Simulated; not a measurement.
An input for the program (BiOBr (P4/nmm)):

```yaml
crystal:
  lattice:
    - [3.916, 0.0, 0.0]
    - [0.0, 3.916, 0.0]
    - [0.0, 0.0, 8.077]
  atoms:
    - { symbol: Bi, position: [0.0, 0.5, 0.154] }
    - { symbol: Bi, position: [0.5, 0.0, 0.846] }
    - { symbol: Br, position: [0.0, 0.5, 0.653] }
    - { symbol: Br, position: [0.5, 0.0, 0.347] }
    - { symbol: O, position: [0.0, 0.0, 0.0] }
    - { symbol: O, position: [0.5, 0.5, 0.0] }
kpoints:
  mp_grid: { grid: [4, 4, 2] }
hamiltonian:
  xc: r2scan
scf:
  occupations: { method: fixed }
gw:
  n_empty_bands: 516
  ecut_chi: 150.0
  qp_bands: [v2, c2]
  qp_kpoints: band_edges
  screening: { model: contour_deformation }
```

The database entry behind the starting cell differs from later determinations by our own check (0.1 to 0.3 % short, probably kX units), so it need not match the best structure at ambient conditions.

```sh
dft run input.yaml --threads 2 --pin off --max-ram 92160MiB --backend cuda --events-out ev --progress --plain --runs-dir out --devices 1 --max-vram 13GiB  # rebuilt from the run's record
```

How long will it take on 1 × NVIDIA H100 80GB HBM3 (shared by 6 runs) with 2 threads of AMD EPYC 7R13 (Zen 3), shared host, and how much memory?

It took 26 s; on shared hardware allow 13 s to 52 s. Peak host memory was 2.1 GiB. The sizes that set the cost: 3133 plane waves a state, 12 irreducible k points, 544 bands summed, 509 plane waves in the screening and 7 SCF cycles.

The screening grows as filled bands × empty bands × pairs of k points, times the square of the screening basis for the matrix.

[Paths, hosts, dates, memory and timing lines, banners, echoed tables and standing remarks are left out of the program output.]

[Logs are printed without paths, hosts, clocks, repeated set-up lines and the standing remarks that a program may print on its own settings, such as how far it seeks lower states.]

[Runs of the session that timed out or met a known fault of the program may be left out.]

[Cells called generated may have been cut or substituted from an entry of the Crystallography Open Database or the Materials Project.]

[Hosts, paths, dates, database ids (printed as entryN), source tags and the programs' standing remarks are cut or masked in the printed files.]
